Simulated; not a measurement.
# Preparing NbPO5 (P4/n) as a host crystal

Aim: the runs on the perfect crystal NbPO5 (P4/n) that a defect calculation needs first.

Main program and level: unnamed code; plane-wave PAW DFT, PBEsol; single point of the host's primitive cell on a dense mesh, in the first sound run; inputs show where later runs differ.

## 1. The starting structure

The structure is tetragonal, space group P4/nmm (No. 129). Conventional cell: a = 6.448 Å, b = 6.448 Å, c = 4.072 Å, α = 90.00°, β = 90.00°, γ = 90.00°. Nearest to Nb lie 5 O at 1.77 to 1.98 Å. Nearest to P lie 4 O at 1.54 Å. Nearest to O lie 1 Nb at 1.77 Å. O has 1 P at 1.54 Å and 1 Nb at 1.98 Å nearest. Farther neighbours and most contacts between anions are not listed. That group holds within 0.01 Å; judged at 0.001 Å it is P4/n (No. 85).

## 2. Primitive cell on a dense mesh

A dense mesh gives the host's converged energy, against which the supercell's sampling is tested.

The input, dense/input.yaml:

```yaml
crystal:
  lattice:
    - [6.4484897005, 0.0, 0.0]
    - [0.0, 6.4484897005, 0.0]
    - [0.0, 0.0, 4.0720902235]
  atoms:
    - { symbol: Nb, position: [0.5, 0.0, 0.221429405] }
    - { symbol: Nb, position: [0.0, 0.5, 0.778570595] }
    - { symbol: P, position: [0.5, 0.5, 0.5] }
    - { symbol: P, position: [0.0, 0.0, 0.5] }
    - { symbol: O, position: [0.5, 0.0, 0.7870080885] }
    - { symbol: O, position: [0.0, 0.5, 0.2129919115] }
    - { symbol: O, position: [0.0002760645, 0.8049154129, 0.716345768] }
    - { symbol: O, position: [0.9997239355, 0.1950845871, 0.716345768] }
    - { symbol: O, position: [0.6950845871, 0.5002760645, 0.716345768] }
    - { symbol: O, position: [0.3049154129, 0.4997239355, 0.716345768] }
    - { symbol: O, position: [0.4997239355, 0.6950845871, 0.283654232] }
    - { symbol: O, position: [0.5002760645, 0.3049154129, 0.283654232] }
    - { symbol: O, position: [0.8049154129, 0.9997239355, 0.283654232] }
    - { symbol: O, position: [0.1950845871, 0.0002760645, 0.283654232] }
basis:
  ecutwfc: 420
  xc_grid: 2
hamiltonian:
  xc: pbesol
kpoints:
  mp_grid: { grid: [5, 5, 7] }
scf:
  occupations: { method: fermi_dirac, width: 0.01 }
  max_iter: 80
```

Command:

```bash
$ dft run input.yaml --threads 4 --pin off --max-ram 7536MiB --backend cpu --events-out ev --progress --plain --runs-dir out
```

Numbers of over 12 decimals in the logs are rounded to 6 here.

What it wrote:

```text
Engine: dft, x86_64-unknown-linux-gnu
Pseudopotentials: kind: paw
Pseudopotential: Nb, paw, valence charge 13, recommended cutoff 420 eV (normal), Nb.paw
Pseudopotential: P, paw, valence charge 5, recommended cutoff 420 eV (normal), P.paw
Pseudopotential: O, paw, valence charge 6, recommended cutoff 420 eV (normal), O.paw
Functional definition: PBEsol
  exchange = pbesol_x
  correlation = pbesol_c
Crystal: 14 atoms, lattice volume = 169.330 Å³
Basis set: ecut = 420 eV, 3345 PW (Γ), exchange–correlation on 90×90×60 points (8 copies of the dense FFT grid, shifted against one another)
Bands: 62, of which v1, the nominal top of the filled ones, is band 48 counted from 1 (47 counted from 0)
Symmetry: 8 space group operations
Space group: P4/n (ITA 85), of the structure as read, at distance tolerance 5.5e-5 Å
k-points: 28 of 175
Non-local potential: Nb, projectors of the file, l = 0: 3, l = 1: 2, l = 2: 2, l = 3: 1
Non-local potential: P, projectors of the file, l = 0: 2, l = 1: 2, l = 2: 2
Non-local potential: O, projectors of the file, l = 0: 2, l = 1: 2, l = 2: 1
PAW form: soft (Blöchl's): semilocal exchange-correlation on the pseudo side does not see the compensation charge
PAW frozen core: Nb, regenerated for the run's functional, and the local potential with it (the file was generated under x = pbe(κ = 0.804, μ = 0.219515), c = pbe(β = 0.066725))
PAW frozen core: P, regenerated for the run's functional, and the local potential with it (the file was generated under x = pbe(κ = 0.804, μ = 0.219515), c = pbe(β = 0.066725))
PAW frozen core: O, regenerated for the run's functional, and the local potential with it (the file was generated under x = pbe(κ = 0.804, μ = 0.219515), c = pbe(β = 0.066725))
PAW one-centre angular grid: Nb, 590 points (default); XC on 64 Gauss nodes
PAW one-centre angular grid: P, 110 points (default); XC on 64 Gauss nodes
PAW one-centre angular grid: O, 110 points (default); XC on 64 Gauss nodes
Initial density: superposition of atomic densities (neutral atoms: chi_scale 0, normalization atom), corrected by the library's trained network
Initial wavefunctions: pseudopotential atomic-orbital guess
Functional: x = pbesol(κ = 0.804, μ = 0.123457), c = pbesol(β = 0.046)
SCF iter   1: F=—  HF=-16089.424499 eV  |F-HF|=—  |Δ(HF+E_count)|=         —  Δρ=1.54e-2  dr2=3.32e-1  ethr=1.77e-3  ⟨swp⟩=7.2  Hψ=8286  notcnv=0  defer=55
preconditioner: auto → Resta (q_TF=auto, 2.482 Å⁻¹)  ε∞=4.6  [insulator: Δε(μ)=3.117 eV  Ē_g=13.486 eV  σ=0.010 eV  W_gap=1.00  n_scr=38 (ndim 8)  ℏωp=25.5 eV  f_vac=0.075  D(μ)=0.00/eV (n_scr^D=0)  ε∞_Penn≈4.6]
SCF iter   2: F=—  HF=-16089.356599 eV  |F-HF|=—  |Δ(HF+E_count)|=   6.79e-2  Δρ=5.04e-3  dr2=4.46e-2  ethr=3.46e-4  ⟨swp⟩=2.8  Hψ=3100  notcnv=0  defer=215
SCF iter   3: F=—  HF=-16089.349190 eV  |F-HF|=—  |Δ(HF+E_count)|=   7.41e-3  Δρ=1.59e-3  dr2=3.37e-3  ethr=4.64e-5  ⟨swp⟩=3.0  Hψ=2755  notcnv=0  defer=75
automatic band count: iteration 3 solves 57 bands in place of 62: the levels show a gap, and the empty bands left out lie too high to hold charge; the band table lists the bands solved (type scf.n_extra_bands for more)
SCF iter   4: F=—  HF=-16089.349095 eV  |F-HF|=—  |Δ(HF+E_count)|=   9.49e-5  Δρ=7.45e-4  dr2=7.85e-4  ethr=3.51e-6  ⟨swp⟩=2.5  Hψ=2734  notcnv=0  defer=75
SCF iter   5: F=—  HF=-16089.349148 eV  |F-HF|=—  |Δ(HF+E_count)|=   5.24e-5  Δρ=2.29e-4  dr2=7.79e-5  ethr=8.18e-7  ⟨swp⟩=2.6  Hψ=2737  notcnv=0  defer=75
SCF iter   6: F=—  HF=-16089.349142 eV  |F-HF|=—  |Δ(HF+E_count)|=   6.09e-6  Δρ=4.50e-5  dr2=4.25e-6  ethr=8.11e-8  ⟨swp⟩=2.0  Hψ=2356  notcnv=0  defer=75
SCF iter   7: F=—  HF=-16089.349146 eV  |F-HF|=—  |Δ(HF+E_count)|=   4.04e-6  Δρ=1.75e-5  dr2=5.13e-7  ethr=4.42e-9  ⟨swp⟩=2.1  Hψ=2547  notcnv=0  defer=75
SCF iter   8: F=-16089.349146 eV  HF=-16089.349146 eV  |F-HF|=2.31e-8  |Δ(HF+E_count)|=   2.10e-7  Δρ=2.92e-6  dr2=1.55e-8  ethr=1.76e-10  ⟨swp⟩=3.0  Hψ=3361  notcnv=0
SCF 1 converged in 8 iterations: F = -16089.349146 eV  dr2 = 1.55e-8
  greatest PAW one-centre occupation: 0.998 electrons in one spin orbital (limit 2), on the Nb atom at site 1 (counted from 0), in its partial waves of l = 0
SCF converged after 8 iterations
Free energy (F): -16089.349146 eV
Harris-Foulkes:  -16089.349146 eV  (|F-HF|=2.31e-8)
Internal energy: -16089.349146 eV  (E = F + TS)
E sigma→0 (E₀):  -16089.349146 eV
Fermi energy:    7.246675 eV
--- Per-component energies (eV) ---
  E_band       = -606.998921
  E_kinetic    = 2703.636269
  E_local      = -6444.210664  (includes V_loc(G=0)·N_el)
  E_nonlocal   = 777.705893
  E_hartree    = 2214.335952
  E_xc         = -1200.347787
  E_vxc        = -1481.919582  (∫ρ·V_xc dr)
  E_paw        = -8668.044318  (= ΣΔE_a)
  E_vpaw       = -590.910510  (= ΣTr[D̂ρ^β])
  E_aug_tail   = 0.024729  (compensation charges beyond the density's cutoff)
  E_ewald      = -5473.271708
  E_core_change = 0.822489  (= ΣΔE_core)
  E_smearing   = -0.000000  (= −TS)
  E_closure    = -0.000000  (closes the sum)
  Σ components = -16089.349146   (vs F -16089.349146, Δ=0.00e0)
```

Elapsed: 3.2 s, on 4 threads of Intel Xeon Platinum 8488C (Sapphire Rapids), shared host; peak memory 0.71 GiB; 12 s of CPU time.

## 3. Self-consistent run

This step: plane-wave PAW DFT, PBEsol; single point of the defect-free supercell, a test of its k-points.

System of this step: NbPO5 (P4/n). The structure is tetragonal, space group P4/nmm (No. 129). The conventional cell has a = 6.448 Å, b = 6.448 Å, c = 4.072 Å, α = 90.00°, β = 90.00°, γ = 90.00°. Nearest to Nb lie 5 O at 1.77 to 1.98 Å. P has 4 O at 1.54 Å nearest. O has 1 Nb at 1.77 Å nearest. O has 1 P at 1.54 Å and 1 Nb at 1.98 Å nearest. Farther neighbours and most contacts between anions are not listed. That group holds within 0.01 Å; judged at 0.001 Å it is P4/n (No. 85).

The input, pristine.sampling/input.yaml:

```yaml
crystal:
  lattice:
    - [0.0, 6.4484897005, 4.0720902235]
    - [6.4484897005, 0.0, 4.0720902235]
    - [6.4484897005, 6.4484897005, 0.0]
  atoms:
    - { symbol: Nb, position: [0.3607147025, 0.8607147025, 0.6392852975] }
    - { symbol: Nb, position: [0.8607147025, 0.3607147025, 0.1392852975] }
    - { symbol: Nb, position: [0.1392852975, 0.6392852975, 0.3607147025] }
    - { symbol: Nb, position: [0.6392852975, 0.1392852975, 0.8607147025] }
    - { symbol: P, position: [0.25, 0.25, 0.25] }
    - { symbol: P, position: [0.75, 0.75, 0.75] }
    - { symbol: P, position: [0.25, 0.25, 0.75] }
    - { symbol: P, position: [0.75, 0.75, 0.25] }
    - { symbol: O, position: [0.1435040442, 0.6435040442, 0.8564959558] }
    - { symbol: O, position: [0.6435040442, 0.1435040442, 0.3564959558] }
    - { symbol: O, position: [0.3564959558, 0.8564959558, 0.1435040442] }
    - { symbol: O, position: [0.8564959558, 0.3564959558, 0.6435040442] }
    - { symbol: O, position: [0.2604925581, 0.4558532098, 0.5444228547] }
    - { symbol: O, position: [0.7604925581, 0.9558532098, 0.0444228547] }
    - { symbol: O, position: [0.4558532098, 0.2604925581, 0.7392313773] }
    - { symbol: O, position: [0.9558532098, 0.7604925581, 0.2392313773] }
    - { symbol: O, position: [0.2607686227, 0.4555771453, 0.2395074419] }
    - { symbol: O, position: [0.7607686227, 0.9555771453, 0.7395074419] }
    - { symbol: O, position: [0.4555771453, 0.2607686227, 0.0441467902] }
    - { symbol: O, position: [0.9555771453, 0.7607686227, 0.5441467902] }
    - { symbol: O, position: [0.2395074419, 0.0441467902, 0.4555771453] }
    - { symbol: O, position: [0.7395074419, 0.5441467902, 0.9555771453] }
    - { symbol: O, position: [0.0441467902, 0.2395074419, 0.2607686227] }
    - { symbol: O, position: [0.5441467902, 0.7395074419, 0.7607686227] }
    - { symbol: O, position: [0.2392313773, 0.0444228547, 0.7604925581] }
    - { symbol: O, position: [0.7392313773, 0.5444228547, 0.2604925581] }
    - { symbol: O, position: [0.0444228547, 0.2392313773, 0.9558532098] }
    - { symbol: O, position: [0.5444228547, 0.7392313773, 0.4558532098] }
basis:
  ecutwfc: 420
  xc_grid: 2
hamiltonian:
  xc: pbesol
kpoints:
  mp_grid: { grid: [1, 1, 1] }
scf:
  occupations: { method: fermi_dirac, width: 0.01 }
  max_iter: 80
```

What it wrote:

```text
[...]
Crystal: 28 atoms, lattice volume = 338.660 Å³
Basis set: ecut = 420 eV, 6633 PW (Γ), exchange–correlation on 108×108×128 points (8 copies of the dense FFT grid, shifted against one another)
Bands: 124, of which v1, the nominal top of the filled ones, is band 96 counted from 1 (95 counted from 0)
Symmetry: 16 space group operations
[...]
k-points: 1
[...]
SCF iter   1: F=—  HF=-32178.534645 eV  |F-HF|=—  |Δ(HF+E_count)|=         —  Δρ=1.69e-2  dr2=7.95e-1  ethr=1.77e-3  ⟨swp⟩=6.0  Hψ=573  notcnv=0  defer=13
[...]
SCF iter   8: F=-32178.347379 eV  HF=-32178.347379 eV  |F-HF|=4.77e-8  |Δ(HF+E_count)|=   4.93e-7  Δρ=3.43e-6  dr2=4.72e-8  ethr=1.76e-10  ⟨swp⟩=3.0  Hψ=269  notcnv=0
SCF 1 converged in 8 iterations: F = -32178.347379 eV  dr2 = 4.72e-8
[...]
SCF converged after 8 iterations
Free energy (F): -32178.347379 eV
[...]
Internal energy: -32178.347379 eV  (E = F + TS)
E sigma→0 (E₀):  -32178.347379 eV
Fermi energy:    7.334540 eV
[...]
```

Wall time 0.9 s (4 threads); peak memory 0.53 GiB; 2.7 s of CPU time.

Numbers from this step:

```
energy over dense mesh : 0.01253 eV/atom
```

## 4. Defect free supercell relaxed from its symmetric sites

This cell, the one that will hold the defects, is built from the relaxed host. Its coarser k-points can move the atoms a little, so it is relaxed from the symmetric sites, as the reference for the test of stability.

This step: plane-wave PAW DFT, PBEsol; relaxation of the defect-free supercell from its symmetric sites.

pristine.symmetric/input.yaml, as its differences from pristine.sampling/input.yaml of step 3:

```diff
@@ -44 +44,12 @@
   max_iter: 80
+output:
+  forces: true
+relax:
+  f_tol: 0.01
+  max_steps: 60
+  escape_saddle: false
+checkpoint:
+  write: "../pristine.symmetric.run"
+  compress: false
+  write_wavefunctions: false
+  write_every: 100000
```

What it wrote:

```text
[... repeated set-up lines and file paths are left out, and long positions are rounded to six places ...]
[...]
Crystal: 28 atoms, lattice volume = 338.660 Å³
Basis set: ecut = 420 eV, 6633 PW (Γ), exchange–correlation on 108×108×128 points (8 copies of the dense FFT grid, shifted against one another)
Bands: 124, of which v1, the nominal top of the filled ones, is band 96 counted from 1 (95 counted from 0)
Symmetry: 16 space group operations
[...]
k-points: 1
[...]
SCF iter   1: F=—  HF=-32178.534646 eV  |F-HF|=—  |Δ(HF+E_count)|=         —  Δρ=1.69e-2  dr2=7.95e-1  ethr=1.77e-3  ⟨swp⟩=6.0  Hψ=573  notcnv=0  defer=13
[...]
SCF iter   7: F=-32178.347379 eV  HF=-32178.347378 eV  |F-HF|=3.72e-7  |Δ(HF+E_count)|=   1.76e-6  Δρ=1.67e-5  dr2=7.41e-7  ethr=1.30e-9  ⟨swp⟩=3.0  Hψ=477  notcnv=0
SCF 1 converged in 7 iterations: F = -32178.347379 eV  dr2 = 7.41e-7
[...]
relax step   1: F+E_penalty+E_count = -32178.34737867 eV  Δ(F+E_penalty+E_count) = +0.000e0 eV  max|allowed force component| = 7.277e-1 eV/Å  Δτ_max = 0.0000 Å  (7 SCF iters, dr2 threshold 2.50e-6 eV, accepted)
[... the SCF cycles and remarks between the steps are left out from here to the last step ...]
relax step   2: F+E_penalty+E_count = -32178.39604094 eV  Δ(F+E_penalty+E_count) = -4.866e-2 eV  max|allowed force component| = 3.151e-1 eV/Å  Δτ_max = 0.0336 Å  (5 SCF iters, dr2 threshold 3.31e-5 eV, accepted)
relax step   3: F+E_penalty+E_count = -32178.40573919 eV  Δ(F+E_penalty+E_count) = -9.698e-3 eV  max|allowed force component| = 5.713e-2 eV/Å  Δτ_max = 0.0092 Å  (5 SCF iters, dr2 threshold 6.21e-6 eV, accepted)
relax step   4: F+E_penalty+E_count = -32178.40846942 eV  Δ(F+E_penalty+E_count) = -2.730e-3 eV  max|allowed force component| = 4.237e-2 eV/Å  Δτ_max = 0.0035 Å  (6 SCF iters, dr2 threshold 2.04e-7 eV, accepted)
relax step   5: F+E_penalty+E_count = -32178.40899028 eV  Δ(F+E_penalty+E_count) = -5.209e-4 eV  max|allowed force component| = 3.114e-2 eV/Å  Δτ_max = 0.0032 Å  (6 SCF iters, dr2 threshold 1.12e-7 eV, accepted)
relax step   6: F+E_penalty+E_count = -32178.40913610 eV  Δ(F+E_penalty+E_count) = -1.458e-4 eV  max|allowed force component| = 4.946e-3 eV/Å  Δτ_max = 0.0007 Å  (4 SCF iters, dr2 threshold 5.24e-7 eV, accepted)
iter 1 solved again at ethr=2.23e-10 eV; its pass at ethr=3.10e-3 eV (dr2=4.29e-7 eV) is discarded
[...]
SCF iter   3: F=-32178.409136 eV  HF=-32178.409136 eV  |F-HF|=4.73e-10  |Δ(HF+E_count)|=   1.22e-8  Δρ=3.90e-6  dr2=3.04e-8  ethr=5.21e-11  ⟨swp⟩=4.0  Hψ=356  notcnv=0
SCF 7 converged in 3 iterations: F = -32178.409136 eV  dr2 = 3.04e-8
relax step   7: F+E_penalty+E_count = -32178.40913630 eV  Δ(F+E_penalty+E_count) = -1.965e-7 eV  max|allowed force component| = 4.976e-3 eV/Å  Δτ_max = 0.0000 Å  (3 SCF iters, accepted)
SCF converged after 3 iterations
Free energy (F): -32178.409136 eV
[...]
Internal energy: -32178.409136 eV  (E = F + TS)
E sigma→0 (E₀):  -32178.409136 eV
Fermi energy:    7.341946 eV
[...]
--- Forces (eV/Å), atoms counted from 1 ---
  atom   1  Nb     0.00000000    -0.00000000    -0.00151507
  atom   2  Nb     0.00000000     0.00000000    -0.00151507
  atom   3  Nb     0.00000000    -0.00000000     0.00151507
  atom   4  Nb     0.00000000     0.00000000     0.00151507
  atom   5  P      0.00000000     0.00000000    -0.00000000
  atom   6  P      0.00000000     0.00000000     0.00000000
  atom   7  P      0.00000000     0.00000000     0.00000000
  atom   8  P      0.00000000     0.00000000    -0.00000000
  atom   9  O     -0.00000000    -0.00000000     0.00143410
  atom  10  O     -0.00000000    -0.00000000     0.00143410
  atom  11  O     -0.00000000    -0.00000000    -0.00143410
  atom  12  O     -0.00000000    -0.00000000    -0.00143410
  atom  13  O     -0.00028523     0.00497568    -0.00099940
  atom  14  O     -0.00028523     0.00497568    -0.00099940
  atom  15  O      0.00028523    -0.00497568    -0.00099940
  atom  16  O      0.00028523    -0.00497568    -0.00099940
  atom  17  O     -0.00497568    -0.00028523    -0.00099940
  atom  18  O     -0.00497568    -0.00028523    -0.00099940
  atom  19  O      0.00497568     0.00028523    -0.00099940
  atom  20  O      0.00497568     0.00028523    -0.00099940
  atom  21  O      0.00028523    -0.00497568     0.00099940
  atom  22  O      0.00028523    -0.00497568     0.00099940
  atom  23  O     -0.00028523     0.00497568     0.00099940
  atom  24  O     -0.00028523     0.00497568     0.00099940
  atom  25  O      0.00497568     0.00028523     0.00099940
  atom  26  O      0.00497568     0.00028523     0.00099940
  atom  27  O     -0.00497568    -0.00028523     0.00099940
  atom  28  O     -0.00497568    -0.00028523     0.00099940
  max |Σ_I F_I| component: 1.73e-18 eV/Å
--- Relaxed structure (7 steps of the walk, 7 accepted, 0 SCFs on fresh bases) ---
  F+E_penalty+E_count = -32178.40913630 eV   max|allowed force component| = 4.976e-3 eV/Å
  atoms:
    - { symbol: Nb, position: [0.355845, 0.855845, 0.644155] }
    - { symbol: Nb, position: [0.855845, 0.355845, 0.144155] }
    - { symbol: Nb, position: [0.144155, 0.644155, 0.355845] }
    - { symbol: Nb, position: [0.644155, 0.144155, 0.855845] }
    - { symbol: P, position: [0.250000, 0.250000, 0.250000] }
    - { symbol: P, position: [0.750000, 0.750000, 0.750000] }
    - { symbol: P, position: [0.250000, 0.250000, 0.75] }
    - { symbol: P, position: [0.750000, 0.750000, 0.250000] }
    - { symbol: O, position: [0.140126, 0.640126, 0.859874] }
    - { symbol: O, position: [0.640126, 0.140126, 0.359874] }
    - { symbol: O, position: [0.359874, 0.859874, 0.140126] }
    - { symbol: O, position: [0.859874, 0.359874, 0.640126] }
    - { symbol: O, position: [0.259094, 0.455107, 0.545111] }
    - { symbol: O, position: [0.759094, 0.955107, 0.045111] }
    - { symbol: O, position: [0.455107, 0.259094, 0.740687] }
    - { symbol: O, position: [0.955107, 0.759094, 0.240687] }
    - { symbol: O, position: [0.259313, 0.454889, 0.240906] }
    - { symbol: O, position: [0.759313, 0.954889, 0.740906] }
    - { symbol: O, position: [0.454889, 0.259313, 0.044893] }
    - { symbol: O, position: [0.954889, 0.759313, 0.544893] }
    - { symbol: O, position: [0.240906, 0.044893, 0.454889] }
    - { symbol: O, position: [0.740906, 0.544893, 0.954889] }
    - { symbol: O, position: [0.044893, 0.240906, 0.259313] }
    - { symbol: O, position: [0.544893, 0.740906, 0.759313] }
    - { symbol: O, position: [0.240687, 0.045111, 0.759094] }
    - { symbol: O, position: [0.740687, 0.545111, 0.259094] }
    - { symbol: O, position: [0.045111, 0.240687, 0.955107] }
    - { symbol: O, position: [0.545111, 0.740687, 0.455107] }
```

The job ended after 5.2 s (4 threads; peak memory 0.58 GiB; 17 s of CPU time).

Step by step:

```
step  energy less that of the first step (eV)  largest force component (eV/Å)
   1                                   0.0000                          0.7277
   2                                  -0.0487                          0.3151
   3                                  -0.0584                          0.0571
   4                                  -0.0611                          0.0424
   5                                  -0.0616                          0.0311
   6                                  -0.0618                          0.0049
   7                                  -0.0618                          0.0050
```

The run keeps the 16 symmetry operations that it works with, so distortions that break them were not tested.

The atoms that moved most (Å):

```
atom     dx     dy      dz  length
 Nb1  0.000  0.000  -0.040   0.040
 Nb2  0.000  0.000  -0.040   0.040
 Nb4  0.000  0.000   0.040   0.040
 Nb3  0.000  0.000   0.040   0.040
  O9  0.000  0.000  -0.028   0.028
 O10  0.000  0.000  -0.028   0.028
 O12  0.000  0.000   0.028   0.028
 O11  0.000  0.000   0.028   0.028
```

Final coordinates:

```xyz
28
Lattice="0.0000 6.4485 4.0721 6.4485 0.0000 4.0721 6.4485 6.4485 0.0000" Properties=species:S:1:pos:R:3 pbc="T T T"
Nb    9.6727    6.4485    4.9341
Nb    3.2242    6.4485    4.9341
Nb    6.4485    3.2242    3.2101
Nb    6.4485    9.6727    3.2101
P     3.2242    3.2242    2.0360
P     9.6727    9.6727    6.1081
P     6.4485    6.4485    2.0360
P     6.4485    6.4485    6.1081
O     9.6727    6.4485    3.1773
O     3.2242    6.4485    3.1773
O     6.4485    3.2242    4.9669
O     6.4485    9.6727    4.9669
O     6.4499    5.1859    2.9083
O     6.4499    5.1859    6.9804
O     6.4471    7.7111    2.9083
O     6.4471    7.7111    6.9804
O     4.4868    3.2257    2.9083
O    10.9353    9.6741    6.9804
O     1.9617    3.2228    2.9083
O     8.4102    9.6713    6.9804
O     3.2228    4.4868    1.1638
O     9.6713   10.9353    5.2359
O     3.2257    1.9617    1.1638
O     9.6741    8.4102    5.2359
O     5.1859    6.4471    1.1638
O     5.1859    6.4471    5.2359
O     7.7111    6.4499    1.1638
O     7.7111    6.4499    5.2359
```

The relaxation ends 2.2 meV an atom lower, with a largest force component of 0.0050 eV/Å.

(Part 1 of 2 ends here.)

[Logs are printed without paths, hosts, clocks, repeated set-up lines and the standing remarks that a program may print on its own settings, such as how far it seeks lower states.]

[Hosts, paths, dates, database ids (printed as entryN), source tags and the programs' standing remarks are cut or masked in the printed files.]

[Runs of the host that timed out are not shown.]

[For some hosts the program warned that the k-mesh of the response run may be too coarse for force constants and the static dielectric constant; such warnings are not always shown.]
